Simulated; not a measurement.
# V_O (site 1) in K2MoO4 (C2/m), charge +2, part 2 of 2

One charge state (+2) of a vacancy in K2MoO4 (C2/m), run in a cell of 56 host atoms with 1 O taken out.

Plane-wave PAW DFT, PBEsol; relaxation and single points of a defect supercell at fixed charge in a uniform background.

So far: The starting structure; Relaxation, PBEsol.

## (2) Relaxation, PBEsol (continued)

Level of this step: plane-wave PAW DFT, PBEsol; relaxation of all atoms of a defect supercell at fixed charge in a uniform background.

The steps of the relaxation (22 of 23):

| step | energy less that of the first step (eV) | largest force component (eV/Å) |
| --- | --- | --- |
| 1 | 0.0000 | 4.4937 |
| 2 | -1.1799 | 1.3461 |
| 3 | -1.3585 | 0.5525 |
| 4 | -1.3736 | 0.1857 |
| 5 | -1.3966 | 0.1582 |
| 6 | -1.4112 | 0.0554 |
| 7 | -1.4144 | 0.0512 |
| 8 | -1.4161 | 0.0347 |
| 9 | -1.4233 | 0.1654 |
| 10 | -1.4525 | 0.3924 |
| 11 | -1.5330 | 0.5216 |
| 13 | -1.7209 | 0.4685 |
| 14 | -1.7857 | 0.5520 |
| 15 | -1.8085 | 0.1415 |
| 16 | -1.8160 | 0.2173 |
| 17 | -1.8267 | 0.0691 |
| 18 | -1.8110 | 0.3208 |
| 19 | -1.8285 | 0.0317 |
| 20 | -1.8293 | 0.0199 |
| 21 | -1.8297 | 0.0100 |
| 22 | -1.8300 | 0.0169 |
| 23 | -1.8302 | 0.0187 |

Relaxation step 18 was tried and not accepted.

The atoms that moved most (Å, from the sites as typed, ahead of the random displacement, the mean shift of all atoms taken out):

| atom | dx | dy | dz | length |
| --- | --- | --- | --- | --- |
| O25 | 1.675 | 0.397 | 0.436 | 1.775 |
| O49 | 0.803 | -0.949 | 0.619 | 1.389 |
| Mo18 | 0.625 | 0.033 | 0.272 | 0.683 |
| O45 | 0.176 | 0.599 | -0.080 | 0.630 |
| O54 | -0.173 | -0.176 | -0.280 | 0.373 |
| O34 | -0.353 | -0.048 | -0.013 | 0.356 |
| O43 | -0.047 | -0.333 | 0.052 | 0.340 |
| Mo23 | -0.287 | -0.008 | -0.094 | 0.302 |

The largest force component ends at 0.0187 eV/Å, within the tolerance of 0.02 eV/Å. The energy fell by 1.83 eV, counted from the randomly displaced start.

Neighbours of the ideal centre at the end:

| atom | distance (Å) |
| --- | --- |
| O25 | 1.503 |
| Mo23 | 1.753 |
| O54 | 2.498 |
| K9 | 2.696 |
| O35 | 2.830 |
| K1 | 3.022 |
| O42 | 3.060 |
| O32 | 3.069 |
| K14 | 3.109 |
| K5 | 3.114 |

## (3) Levels and charges at this geometry

The relaxed structure is kept and the sampling changed to a 2×2×2 shifted mesh. This run also reports how far each state near the gap is spread, and the spin density at the nuclei.

The sampling is now a 2×2×2 shifted mesh.

Contents of qp2_M2.point/input.yaml:

```yaml
crystal:
  checkpoint: "../qp2_M2.relax_smeared.run"
  host: checkpoint
total_charge: 2
basis:
  ecutwfc: 420
  xc_grid: 2
hamiltonian:
  xc: pbesol
kpoints:
  mp_grid: { grid: [2, 2, 2], shift: [0.5, 0.5, 0.5] }
magnetization:
  spin_polarized: true
  initial_magnetization: 2
  spin_locking: { lock_magnetization: hard }
scf:
  occupations: { method: fermi_dirac, width: 0.01 }
  max_iter: 60
output:
  forces: true
  eigenvalues: true
  charged_corrections:
    epsilon: [2.71, 2.75, 2.72]
    static_epsilon: [[6.43, 0.0, -0.24], [0.0, 13.84, 0.0], [-0.24, 0.0, 5.46]]
    defect_position: [0.346946, 0.727723, 0.414362]
  eigenstates: { localisation: true }
  populations: true
  efg: {}
checkpoint:
  read: "../qp2_M2.relax_smeared.run"
  write: "../qp2_M2.point.run"
  compress: false
  write_wavefunctions: false
  write_every: 100000
```

The run is started by

```sh
dft run input.yaml --threads 4 --pin off --max-ram 7536MiB --backend cpu --events-out ev --progress --plain --runs-dir out
```

Numbers of over 12 decimals in the logs are rounded to 6 here.

Output:

```text
[...]
crystal.checkpoint: the structure is that of <dir>, a `relax` run, at its step 23: its result, under pbesol at a charge of 2 e; 55 atoms read, 0 with a starting moment; crystal.structure_sha256 for this input is
Mo: output.efg is read without spin–orbit coupling, which moves field gradients at and beside such atoms by some per cent and up to a factor of two; PAW files take it under magnetization.noncollinear and magnetization.spin_orbit
[...]
Crystal: 55 atoms, lattice volume = 1005.578 Å³
Basis set: ecut = 420 eV, 19613 PW (Γ), exchange–correlation on 144×160×192 points (8 copies of the dense FFT grid, shifted against one another)
Bands: 276, of which v1, the nominal top of the filled ones, is band 220 counted from 1 (219 counted from 0)
Symmetry: 1 space group operations
[...]
k-points: 4 of 8 (time reversal used)
[...]
Stability of the state it starts from, as read at its close in the collinear treatment: not read negative (Ritz values of 1 − χ₀K, real part plus size of imaginary part, from 1.1 to 1.2, by its mixing steps under no symmetry); [...]
Starting moments: Σ|m| = 2 μB on 55 of 55 sites; this step starts from the density that it was given
[...]
iter 1 solved again at ethr=1.33e-5 eV; its pass at ethr=3.10e-3 eV (dr2=5.84e-2 eV) is discarded
SCF iter   1: F=—  HF=-80867.624526 eV  |F-HF|=—  |Δ(HF+E_count)|=         —  Δρ=1.86e-3 (↑5.74e-5 ↓1.86e-3)  dr2=5.66e-2  dr2_m=8.02e-3  M=2.000 μB ∫|m|=2.239 μB  β_m=0.30  ethr=1.33e-5  ⟨swp⟩=5.5  Hψ=13719  notcnv=0
[...]
spin=Collinear: Kerker preconditioning applied to the charge; magnetization (m = ρ↑ − ρ↓) channel mixes plain (no charge-response kernel on spin).
SCF iter   2: F=—  HF=-80867.624766 eV  |F-HF|=—  |Δ(HF+E_count)|=   2.40e-4  Δρ=1.79e-3 (↑3.92e-4 ↓1.79e-3)  dr2=5.27e-2  dr2_m=5.70e-3  M=2.000 μB ∫|m|=2.242 μB  β_m=0.23  ethr=1.29e-5  ⟨swp⟩=2.0  Hψ=3134  notcnv=0
[...]
SCF iter  18: F=-80867.622645 eV  HF=-80867.622645 eV  |F-HF|=8.44e-10  |Δ(HF+E_count)|=  2.47e-10  Δρ=3.40e-7 (↑9.98e-8 ↓3.40e-7)  dr2=1.83e-9  dr2_m=2.27e-10  M=2.000 μB ∫|m|=2.240 μB  ethr=3.27e-12  ⟨swp⟩=2.0  Hψ=3992  notcnv=0
SCF 1 converged in 18 iterations: F = -80867.622645 eV  dr2 = 1.83e-9
[...]
SCF converged after 18 iterations
[...]
Magnetization: 2.0000 μB (221.0000 up, 219.0000 down)
Absolute magnetization: 2.2427 μB (∫|ρ↑−ρ↓|, with the PAW one-centre terms)
[...]
Per-site moments (μB) at R_I (Å): [(-2.3120040189728135e-5, 1.082936), (-7.755668286173569e-5, 1.090423), (-0.000147551, 1.136112), [... 52 left out ...]
Free energy (F): -80867.622645 eV
[...]
Internal energy: -80867.615166 eV  (E = F + TS)
E sigma→0 (E₀):  -80867.618905 eV
Entropy (-TS):   -0.007479 eV (-0.136 meV/atom)
Fermi energy:    4.847628 (↑ 6.786349, ↓ 3.364327) eV
[...]
--- Forces (eV/Å), atoms counted from 1 ---
  atom   1  K     -0.00235591     0.00857842    -0.00665622
  atom   2  K      0.00362181     0.00444882     0.00038672
  [... 2 atoms left out ...]
  atom   5  K     -0.00715410     0.00172864     0.00518597
  [... 3 atoms left out ...]
  atom   9  K      0.00382046     0.00484970     0.00563745
  [... 4 atoms left out ...]
  atom  14  K     -0.00576528     0.00096662    -0.00141753
  [... 8 atoms left out ...]
  atom  23  Mo    -0.01825356    -0.00790709    -0.01360057
  [... 1 atom left out ...]
  atom  25  O      0.00658141    -0.00364397     0.01104547
  [... 6 atoms left out ...]
  atom  32  O      0.00166379     0.04925522    -0.03472880
  [... 2 atoms left out ...]
  atom  35  O      0.01516160     0.00229085     0.00186628
  [... 6 atoms left out ...]
  atom  42  O     -0.00236207    -0.00308715     0.00460403
  [... 11 atoms left out ...]
  atom  54  O      0.01781654    -0.00094501     0.01103231
  [... 1 atom left out ...]
  max |Σ_I F_I| component: 1.34e-5 eV/Å
--- PAW observables at the nuclei: V_zz in 10²¹ V/m², potentials from the cell's mean, atoms counted from 1 ---
  atom   1  K  V_zz =    -2.129961   η = 0.7549   by run symmetry: allowed
            electrostatic potential = -2065.147837 V   contact ρ = 34665.107201 e/Å³   contact ρ_s (e/Å³): all electrons -0.002065, valence -0.002073
  [... 6 lines on atoms farther from the defect left out ...]
  atom   5  K  V_zz =    -1.856838   η = 0.6452   by run symmetry: allowed
[...]
atom   9  K  V_zz =    +1.427495   η = 0.9549   by run symmetry: allowed
[...]
atom  14  K  V_zz =    -2.278795   η = 0.9665   by run symmetry: allowed
[...]
atom  23  Mo V_zz =   +11.666754   η = 0.6716   by run symmetry: allowed
[...]
atom  25  O  V_zz =    +4.131982   η = 0.3668   by run symmetry: allowed
[...]
atom  32  O  V_zz =    +0.825427   η = 0.8104   by run symmetry: allowed
[...]
atom  35  O  V_zz =    -2.444229   η = 0.2179   by run symmetry: allowed
[...]
atom  42  O  V_zz =    +3.347076   η = 0.2355   by run symmetry: allowed
[...]
atom  54  O  V_zz =    +2.893060   η = 0.1054   by run symmetry: allowed
[...]
--- Charged-cell corrections in eV (Makov–Payne, q = +2.000 e, ε = [2.710, 2.750, 2.720] of the electrons, [[6.430, 0.000, -0.240], [0.000, 13.840, 0.000], [-0.240, 0.000, 5.460]] with the ions) ---
[...]
F Makov-Payne    = n/a  (the rows are of the electrons' constant alone; dft place-levels tells what screens the charge)
[...]
--- Band table (eV; the first three rows and the last of 8) ---
[...]
[... further k-points left out ...]
--- Löwdin populations: 55 sites ---
  site symbol       q [e]    m [muB]
     0      K      8.1789     0.0009
     1      K      8.1816    -0.0005
  [... 2 atoms left out ...]
     4      K      8.1858     0.0124
  [... 3 atoms left out ...]
     8      K      8.1896     0.0114
  [... 4 atoms left out ...]
    13      K      8.1849     0.0083
  [... 8 atoms left out ...]
    22     Mo     12.6602     0.7005
  [... 1 atom left out ...]
    24      O      6.7180     0.0197
  [... 6 atoms left out ...]
    31      O      6.6958     0.0250
  [... 2 atoms left out ...]
    34      O      6.6798     0.1560
  [... 6 atoms left out ...]
    41      O      6.6406     0.0340
  [... 11 atoms left out ...]
    53      O      6.6682     0.0494
  [... 1 atom left out ...]
  spilling = 0.005668 (of n_electrons = 440.000000)
```

Wall time 3.6 min (4 threads of Arm Neoverse V2, shared host); peak memory 5.4 GiB.

Reading the cycles: dr2 is the Hartree energy of the density residual (eV), the measure of convergence; HF is the Harris–Foulkes estimate of the energy, which meets the free energy F at convergence.

Under PBEsol at a 2×2×2 shifted mesh the largest force component on this structure is 0.13 eV/Å, so it isn't at rest in these settings.

From eigenstates.tsv, first k-point; energies on the run's zero. The participation number counts the atoms that a state is spread over, of 55; bands count from 0.

| spin | band | energy (eV) | occupation | participation | largest share on | share |
| --- | --- | --- | --- | --- | --- | --- |
| down | 213 | 3.192 | 1.00 | 15.7 | O33 | 0.15 |
| down | 214 | 3.213 | 1.00 | 19.2 | O29 | 0.13 |
| down | 215 | 3.230 | 1.00 | 22.1 | O47 | 0.10 |
| down | 216 | 3.264 | 1.00 | 21.0 | O50 | 0.08 |
| down | 217 | 3.300 | 1.00 | 16.7 | O35 | 0.16 |
| down | 218 | 3.345 | 0.88 | 11.7 | O30 | 0.14 |
| down | 219 | 3.374 | 0.27 | 9.8 | O38 | 0.18 |
| down | 220 | 7.236 | 0.00 | 3.8 | Mo23 | 0.48 |
| down | 221 | 7.441 | 0.00 | 5.6 | Mo23 | 0.29 |
| down | 222 | 7.473 | 0.00 | 4.8 | Mo18 | 0.40 |
| down | 223 | 7.891 | 0.00 | 13.4 | Mo24 | 0.19 |
| up | 215 | 3.151 | 1.00 | 20.0 | O52 | 0.10 |
| up | 216 | 3.172 | 1.00 | 23.1 | O47 | 0.09 |
| up | 217 | 3.195 | 1.00 | 16.3 | O35 | 0.15 |
| up | 218 | 3.235 | 1.00 | 16.0 | O36 | 0.13 |
| up | 219 | 3.247 | 1.00 | 12.9 | O51 | 0.13 |
| up | 220 | 6.318 | 1.00 | 3.3 | Mo23 | 0.52 |
| up | 221 | 7.260 | 0.00 | 4.9 | Mo23 | 0.38 |
| up | 222 | 7.388 | 0.00 | 4.9 | Mo18 | 0.39 |
| up | 223 | 7.874 | 0.00 | 15.6 | Mo24 | 0.17 |
| up | 224 | 7.931 | 0.00 | 10.7 | Mo18 | 0.24 |
| up | 225 | 7.974 | 0.00 | 10.0 | Mo17 | 0.22 |

Valence electrons by atom (Löwdin), nearest atoms first, with the excess over far atoms of the same element, which can also hold differences between inequivalent host sites (the log counts sites from 0):

| atom | distance from the centre (Å) | electrons | excess |
| --- | --- | --- | --- |
| O25 | 1.50 | 6.718 | 0.039 |
| Mo23 | 1.75 | 12.660 | 0.223 |
| O54 | 2.50 | 6.668 | -0.011 |
| K9 | 2.70 | 8.190 | 0.010 |
| O35 | 2.83 | 6.680 | 0.001 |
| K1 | 3.02 | 8.179 | 0.000 |
| O42 | 3.06 | 6.641 | -0.039 |
| O32 | 3.07 | 6.696 | 0.017 |

The largest moments in the atoms' spheres: Mo23 0.26, O35 0.11, O38 0.10, O34 0.10, O55 0.07, O31 0.05 μB.

Isotropic hyperfine couplings from the contact spin densities (Fermi contact term with core polarisation, no dipolar part), the largest:

| atom | isotope | distance from the centre (Å) | contact spin density (e/Å³) | A (MHz) |
| --- | --- | --- | --- | --- |
| Mo23 | 95Mo | 1.75 | 7.24 | -157.1 |
| O25 | 17O | 1.50 | 0.837 | -37.6 |
| Mo18 | 95Mo | 3.25 | 0.760 | -16.5 |
| O35 | 17O | 2.83 | 0.107 | -4.8 |
| Mo24 | 95Mo | 6.62 | -0.133 | 2.9 |
| Mo17 | 95Mo | 4.98 | -0.119 | 2.6 |
| O42 | 17O | 3.06 | 0.0547 | -2.5 |
| K14 | 39K | 3.11 | 0.138 | 2.1 |
| K5 | 39K | 3.11 | 0.122 | 1.9 |
| O34 | 17O | 6.50 | 0.0401 | -1.8 |

From the caveats of place-levels on the PBEsol run of this state at a 2×2×2 shifted mesh, each cut to its opening words:

- charge +2 (2 μB): it parts from the run at its places by a charge that spreads by about 2.5 Å along one vector (1.3 Å or more is wide), by its potential at epsilon [2.71, 2.75, [...]
- charge +2 (2 μB): its alignment with the host at atomic sites is doubtful: a part of the defect, O at [0.4144, 0.5110, 0.3469], stands 3.17 Å off the defect's place or the [...]
- charge +2 (2 μB): its alignment with the host at atomic sites is doubtful: the mean over the far sites moves by +0.1114 eV from their farther parts to their nearer, more than [...]
- charge +2 (2 μB): its displacements don't fall off away from the defect: farther atoms stand 0.143 Å off the host's places
- charge +2 (2 μB): its moments are held at its close (magnetization.spin_locking), by a field of 1.479 eV a Bohr magneton, and its energy and levels are of the state that this [...]

## (4) Summary of results

```yaml
charge: +2
total_moment: 2.00 μB, locked in the input
energy_over_the_lowest_state_of_this_charge_uncorrected: 3.23 eV
energy_gained_in_the_first_finished_relaxation_of_this_state_as_set_up: 1.83 eV, from the randomly displaced start
largest_displacement_from_the_ideal_sites: 1.78 Å
atoms_nearest_to_the_centre: O 1.50, Mo 1.75, O 2.50, K 2.70, O 2.83, K 3.02, O 3.06, O 3.07 Å
states_at_the_filling_edge: filled in part
largest_moment_in_an_atom_s_sphere: 0.26 μB on Mo23
```

At charge +2 the cell relaxes by 1.83 eV from its start (a figure that depends in part on that start) in its first finished relaxation; after the last one (PBEsol) atoms stand up to 1.78 Å from the ideal sites. place-levels (PBEsol) holds charge +2 at 0 μB (lowest) and 2 μB (2.84 eV over the lowest), and puts (+2/+1) at 2.36 eV above the valence top, with a gap of 4.33 eV. Another run of this charge, with another spin or start, lies 3.23 eV lower under PBEsol at a 2×2×2 shifted mesh, so this is not the ground state. The energy fell by 1.830 eV from the randomly displaced start; against the sites as typed, O25 ends farthest off, by 1.78 Å, once the mean shift is taken out. Under PBEsol at a 2×2×2 shifted mesh, some levels at the filling edge are filled in part, under a smearing of 0.01 eV. Under PBEsol the spin or a carrier reads as spread out; as far as it is, those hyperfine couplings shrink as the cell grows and aren't those of a centre alone. Fixed occupations did not converge here, and a width of 0.01 eV did. What this leaves open: PBEsol makes the gap too small and tends to spread out bound carriers; force components of up to 0.13 eV/Å remain in a run at the final settings.

[Logs are printed without paths, hosts, clocks, repeated set-up lines and the standing remarks that a program may print on its own settings, such as how far it seeks lower states.]

[Hosts, paths, dates, database ids (printed as entryN), source tags and the programs' standing remarks are cut or masked in the printed files.]

[A defect's name tells the site on which it was built; relaxed atoms can leave that site.]

[For some hosts the program warned that the k-mesh of the response run may be too coarse for force constants and the static dielectric constant; such warnings are not shown here.]
